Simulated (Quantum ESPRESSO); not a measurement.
## Magnetic state of KFeF3 from several starts

Aim: find out which collinear order of KFeF3 costs least.

Program: Quantum ESPRESSO 7.5. Level of theory: LDA with U = 4.5 eV on Fe d (ortho-atomic projectors); plane waves with GBRV 1.5 LDA potentials, no spin-orbit coupling. Results are calculated unless marked as measured.

## 1. The structure

The structure is cubic, space group Pm-3m (No. 221). Conventional cell: a = 4.120 Å, b = 4.120 Å, c = 4.120 Å, α = 90.00°, β = 90.00°, γ = 90.00°. Nearest to K lie 12 F at 2.91 Å. Nearest to Fe lie 6 F at 2.06 Å. F has 2 Fe at 2.06 Å and 4 K at 2.91 Å nearest. Farther neighbours and most contacts between anions are not listed.

Structure file:

```cif
data_structure
_symmetry_space_group_name_H-M 'P 1'
_symmetry_Int_Tables_number 1
_cell_length_a 4.1198
_cell_length_b 4.1198
_cell_length_c 4.1198
_cell_angle_alpha 90.000
_cell_angle_beta 90.000
_cell_angle_gamma 90.000
_cell_volume 69.92
loop_
_atom_site_label
_atom_site_type_symbol
_atom_site_fract_x
_atom_site_fract_y
_atom_site_fract_z
_atom_site_occupancy
K1 K 0.50000 0.50000 0.50000 1
Fe2 Fe 0.00000 0.00000 0.00000 1
F3 F 0.50000 0.00000 0.00000 1
F4 F 0.00000 0.50000 0.00000 1
F5 F 0.00000 0.00000 0.50000 1
```

The cell comes from the Crystallography Open Database.

## 2. Run 1 (ferro +)

The signs are those of the starting moments on the seeded atoms, the atoms that are given a moment.

pw.in reads:

```
&CONTROL
  calculation = 'scf'
  prefix = 'pwscf'
  outdir = './tmp'
  pseudo_dir = './pseudo'
  disk_io = 'nowf'
/
&SYSTEM
  ibrav = 0
  celldm(1) = 8
  nat = 5
  ntyp = 3
  ecutwfc = 40
  ecutrho = 280
  nbnd = 34
  occupations = 'smearing'
  smearing = 'fd'
  degauss = 0.00367493
  nspin = 2
  starting_magnetization(1) = 0
  starting_magnetization(2) = 0.25
  starting_magnetization(3) = 0
/
&ELECTRONS
  conv_thr = 1d-08
  electron_maxstep = 150
  mixing_beta = 0.3
/
ATOMIC_SPECIES
K      39.0983 k_lda_v1.4.uspp.F.UPF
Fe     55.8450 fe_lda_v1.5.uspp.F.UPF
F      18.9984 f_lda_v1.4.uspp.F.UPF
CELL_PARAMETERS alat
   0.9731617110292    0.0000000000000    0.0000000000000
   0.0000000000000    0.9731617110292    0.0000000000000
   0.0000000000000    0.0000000000000    0.9731617110292
ATOMIC_POSITIONS crystal
K       0.5000000000    0.5000000000    0.5000000000
Fe      0.0000000000    0.0000000000    0.0000000000
F       0.5000000000    0.0000000000    0.0000000000
F       0.0000000000    0.5000000000    0.0000000000
F       0.0000000000    0.0000000000    0.5000000000
K_POINTS automatic
6 6 6 0 0 0
HUBBARD {ortho-atomic}
U Fe-3d 4.5000
```

Run with:

```sh
OMP_NUM_THREADS=1 mpirun -n 4 pw.x -nk 4 -in pw.in > pw.out
```

Output:

```text
Program PWSCF v.7.5 starts

     Message from routine setup:
     using ibrav=0 with symmetry is DISCOURAGED, use correct ibrav instead

     K-points division:     npool     =       4
     Subspace diagonalization in iterative solution of the eigenvalue problem:

     G-vector sticks info
     --------------------
     sticks:   dense  smooth     PW     G-vecs:    dense   smooth      PW
     Sum        1353     777    241                37385    16135    2777

     Using Slab Decomposition

     bravais-lattice index     =            0
     lattice parameter (alat)  =       8.0000  a.u.
     unit-cell volume          =     471.8729 (a.u.)^3
     number of atoms/cell      =            5
     number of atomic types    =            3
     number of electrons       =        46.00
     number of Kohn-Sham states=           34
     kinetic-energy cutoff     =      40.0000  Ry
     charge density cutoff     =     280.0000  Ry
     scf convergence threshold =      1.0E-08
     mixing beta               =       0.3000
     number of iterations used =            8  plain     mixing
     Exchange-correlation=  SLA  PZ   NOGX NOGC
                           (   1   1   0   0   0   0   0)
     Hubbard projectors: ortho-atomic
     Hubbard parameters of DFT+U (Dudarev formulation) in eV:
     U(Fe-3d) =  4.5000

     Internal variables: lda_plus_u =T, lda_plus_u_kind = 0

     Internal variables: orbital_resolved =F, hub_pot_fix =F, apply_U = F

     celldm(1)=   8.000000  celldm(2)=   0.000000  celldm(3)=   0.000000
     celldm(4)=   0.000000  celldm(5)=   0.000000  celldm(6)=   0.000000

     crystal axes: (cart. coord. in units of alat)
               a(1) = (   0.973162   0.000000   0.000000 )
               a(2) = (   0.000000   0.973162   0.000000 )
               a(3) = (   0.000000   0.000000   0.973162 )

     reciprocal axes: (cart. coord. in units 2 pi/alat)
               b(1) = (  1.027578  0.000000  0.000000 )
               b(2) = (  0.000000  1.027578  0.000000 )
               b(3) = (  0.000000  0.000000  1.027578 )

     PseudoPot. # 1 for K  read from file:
     k_lda_v1.4.uspp.F.UPF
     Pseudo is Ultrasoft + core correction, Zval =  9.0
     Generated by new atomic code, or converted to UPF format
     Using radial grid of  841 points,  6 beta functions with:
                l(1) =   0
                l(2) =   0
                l(3) =   1
                l(4) =   1
                l(5) =   2
                l(6) =   2
     Q(r) pseudized with  6 coefficients,  rinner =    1.500   1.500   1.500
                                                       1.500   1.500

     PseudoPot. # 2 for Fe read from file:
     fe_lda_v1.5.uspp.F.UPF
     Pseudo is Ultrasoft + core correction, Zval = 16.0
     Generated by new atomic code, or converted to UPF format
     Using radial grid of  861 points,  6 beta functions with:
                l(1) =   0
                l(2) =   0
                l(3) =   1
                l(4) =   1
                l(5) =   2
                l(6) =   2
     Q(r) pseudized with  8 coefficients,  rinner =    1.000   1.000   1.000
                                                       1.000   1.000

     PseudoPot. # 3 for F  read from file:
     f_lda_v1.4.uspp.F.UPF
     Pseudo is Ultrasoft, Zval =  7.0
     Generated by new atomic code, or converted to UPF format
     Using radial grid of  799 points,  4 beta functions with:
                l(1) =   0
                l(2) =   0
                l(3) =   1
                l(4) =   1
     Q(r) pseudized with  8 coefficients,  rinner =    0.950   0.950   0.950

     atomic species   valence    mass     pseudopotential
     K                 9.00    39.09830     K ( 1.00)
     Fe               16.00    55.84500     Fe( 1.00)
     F                 7.00    18.99840     F ( 1.00)

     Starting magnetic structure
     atomic species   magnetization
     K               0.000
     Fe              0.250
     F               0.000

     48 Sym. Ops., with inversion, found

   Cartesian axes

     site n.     atom                  positions (alat units)
         1        K      tau(   1) = (   0.4865809   0.4865809   0.4865809  )
         2        Fe     tau(   2) = (   0.0000000   0.0000000   0.0000000  )
         3        F      tau(   3) = (   0.4865809   0.0000000   0.0000000  )
         4        F      tau(   4) = (   0.0000000   0.4865809   0.0000000  )
         5        F      tau(   5) = (   0.0000000   0.0000000   0.4865809  )

     number of k points=    20  Fermi-Dirac smearing, width (Ry)=  0.0037
                       cart. coord. in units 2pi/alat
        k(    1) = (   0.0000000   0.0000000   0.0000000), wk =   0.0046296
        k(    2) = (   0.0000000   0.0000000   0.1712631), wk =   0.0277778
        k(    3) = (   0.0000000   0.0000000   0.3425261), wk =   0.0277778
        k(    4) = (   0.0000000   0.0000000  -0.5137892), wk =   0.0138889
        k(    5) = (   0.0000000   0.1712631   0.1712631), wk =   0.0555556
        [... 15 further k-points ...]

     Dense  grid:    37385 G-vectors     FFT dimensions: (  45,  45,  45)

     Smooth grid:    16135 G-vectors     FFT dimensions: (  32,  32,  32)

     Check: negative core charge=   -0.000021
     Generating pointlists ...
     new r_m :   0.2839 (alat units)  2.2708 (a.u.) for type    1
     new r_m :   0.2007 (alat units)  1.6057 (a.u.) for type    2
     new r_m :   0.2007 (alat units)  1.6057 (a.u.) for type    3

     Initial potential from superposition of free atoms

     starting charge      44.4972, renormalised to      46.0000

     STARTING HUBBARD OCCUPATIONS:

     =================== HUBBARD OCCUPATIONS ===================
     ------------------------ ATOM    2 ------------------------
     Tr[ns(  2)] (up, down, total) =   5.00000  0.00000  5.00000
     Atomic magnetic moment for atom   2 =   5.00000
     [... lines left out ...]
     Number of occupied Hubbard levels =    5.0000

     Atomic wfc used for Hubbard projectors are orthogonalized

     Starting wfcs are   33 randomized atomic wfcs +    1 random wfcs

     Self-consistent Calculation

     iteration #  1     ecut=    40.00 Ry     beta= 0.30
     Davidson diagonalization with overlap
     ethr =  1.00E-02,  avg # of iterations =  6.2

     =================== HUBBARD OCCUPATIONS ===================
     ------------------------ ATOM    2 ------------------------
     Tr[ns(  2)] (up, down, total) =   4.95813  1.00091  5.95905
     Atomic magnetic moment for atom   2 =   3.95722
     [... lines left out ...]
     Number of occupied Hubbard levels =    5.9590

     Threshold (ethr) on eigenvalues was too large:
     Diagonalizing with lowered threshold

     Davidson diagonalization with overlap
     ethr =  3.77E-04,  avg # of iterations =  2.4

     total energy              =    -453.12244587 Ry
     estimated scf accuracy    <       0.18312932 Ry

     total magnetization       =     4.19 Bohr mag/cell
     absolute magnetization    =     4.19 Bohr mag/cell

     iteration #  2     ecut=    40.00 Ry     beta= 0.30
     Davidson diagonalization with overlap
     ethr =  3.98E-04,  avg # of iterations =  2.3

     total energy              =    -453.14530579 Ry
     estimated scf accuracy    <       0.05298316 Ry

     total magnetization       =     4.00 Bohr mag/cell
     absolute magnetization    =     4.01 Bohr mag/cell

     iteration #  3     ecut=    40.00 Ry     beta= 0.30
     Davidson diagonalization with overlap
     ethr =  1.15E-04,  avg # of iterations =  5.1

     total energy              =    -453.14465985 Ry
     estimated scf accuracy    <       0.01619536 Ry

     total magnetization       =     4.00 Bohr mag/cell
     absolute magnetization    =     4.01 Bohr mag/cell

     [... further iterations left out ...]

     iteration #  8     ecut=    40.00 Ry     beta= 0.30
     Davidson diagonalization with overlap
     ethr =  8.49E-09,  avg # of iterations =  2.6

     total energy              =    -453.14652786 Ry
     estimated scf accuracy    <       0.00000099 Ry

     total magnetization       =     4.00 Bohr mag/cell
     absolute magnetization    =     4.03 Bohr mag/cell

     iteration #  9     ecut=    40.00 Ry     beta= 0.30
     Davidson diagonalization with overlap
     ethr =  2.14E-09,  avg # of iterations =  2.7

     total energy              =    -453.14652825 Ry
     estimated scf accuracy    <       0.00000039 Ry

     total magnetization       =     4.00 Bohr mag/cell
     absolute magnetization    =     4.03 Bohr mag/cell

     iteration # 10     ecut=    40.00 Ry     beta= 0.30
     Davidson diagonalization with overlap
     ethr =  8.57E-10,  avg # of iterations =  2.0

     total energy              =    -453.14652824 Ry
     estimated scf accuracy    <       0.00000013 Ry

     total magnetization       =     4.00 Bohr mag/cell
     absolute magnetization    =     4.03 Bohr mag/cell

     iteration # 11     ecut=    40.00 Ry     beta= 0.30
     Davidson diagonalization with overlap
     ethr =  2.82E-10,  avg # of iterations =  2.6

     Magnetic moment per site  (integrated on atomic sphere of radius R)
     atom   1 (R=0.284)  charge=  7.6675  magn= -0.0025
     atom   2 (R=0.201)  charge= 13.3215  magn=  3.4841
     atom   3 (R=0.201)  charge=  6.5942  magn=  0.0742
     atom   4 (R=0.201)  charge=  6.5942  magn=  0.0742
     atom   5 (R=0.201)  charge=  6.5942  magn=  0.0742

     End of self-consistent calculation

     =================== HUBBARD OCCUPATIONS ===================
     ------------------------ ATOM    2 ------------------------
     Tr[ns(  2)] (up, down, total) =   4.96676  1.18454  6.15129
     Atomic magnetic moment for atom   2 =   3.78222
     [... lines left out ...]
     Number of occupied Hubbard levels =    6.1513

     [... lines left out ...]
     the Fermi energy is     8.1747 ev

!    total energy              =    -453.14652828 Ry
     estimated scf accuracy    <          3.1E-09 Ry
     smearing contrib. (-TS)   =      -0.00247780 Ry
     internal energy E=F+TS    =    -453.14405048 Ry

     The total energy is F=E-TS. E is the sum of the following terms:
     one-electron contribution =    -287.36720090 Ry
     hartree contribution      =     164.01950946 Ry
     xc contribution           =     -65.31769679 Ry
     ewald contribution        =    -264.61821481 Ry
     Hubbard energy            =       0.13955256 Ry

     total magnetization       =     4.00 Bohr mag/cell
     absolute magnetization    =     4.03 Bohr mag/cell

     convergence has been achieved in  11 iterations

=------------------------------------------------------------------------------=
   JOB DONE.
=------------------------------------------------------------------------------=
```

The job ended after 13 s (4 MPI ranks of Arm Neoverse V1, shared host; peak memory 0.44 GiB).

Spin moment in the atom's sphere by atom:

| atom | spin moment in the atom's sphere (μB) |
| --- | --- |
| K1 | 0.00 |
| Fe2 | 3.48 |
| F3 | 0.07 |
| F4 | 0.07 |
| F5 | 0.07 |

Read from the output:

```
smearing term TS       : 0.03371 eV
magnetization          : 4 μB
absolute magnetization : 4.029 μB
final state            : ferromagnetic
```

Spin density in the ac plane at fractional y = 0.000, with atoms of Fe and F within 0.2 Å of it.

Ten even steps from '0' (0.0 e/Å³) to '9' (7.5 e/Å³), each cell a mean:
```
83000000000027
31000000000002
00000000000000
00000000000000
00000000000000
00000000000000
00000000000000
00000000000000
00000000000000
00000000000000
00000000000000
00000000000000
41000000000013
94000000000038
```
Columns run along a (4.1 Å), rows up along c (4.1 Å). Atoms in or near the plane, at fractional coordinates: Fe at (0.00, 0.00), F at (0.50, 0.00), F at (0.00, 0.50).

Valence density in the ac plane at fractional y = 0.000, with atoms of Fe and F within 0.2 Å of it. It is the smooth field of the valence electrons, not physical close to the nuclei.

Ten even steps from '0' (0 e/Å³) to '9' (22 e/Å³), each cell a mean:
```
95000144200039
31000011000013
00000000000000
00000000000000
00000000000000
21000000000002
52000000000014
42000000000014
10000000000001
00000000000000
00000000000000
00000000000000
62000022100015
96000145200039
```
Columns run along a (4.1 Å), rows up along c (4.1 Å). Atoms in or near the plane, at fractional coordinates: Fe at (0.00, 0.00), F at (0.50, 0.00), F at (0.00, 0.50).

[end of part 1 of 2]

[Logs and program files are shortened in this print: banners, set-up blocks, solver, clock and traceback lines can be left out without a mark of their own.]

[Logs are printed without paths, hosts, clocks, repeated set-up lines and the standing remarks that a program may print on its own settings, such as how far it seeks lower states.]

[Hosts, paths, dates, database ids (printed as entryN), source tags and the programs' standing remarks are cut or masked in the printed files.]

[Where a cell is said to come from a database of computed structures, the database is the Materials Project.]
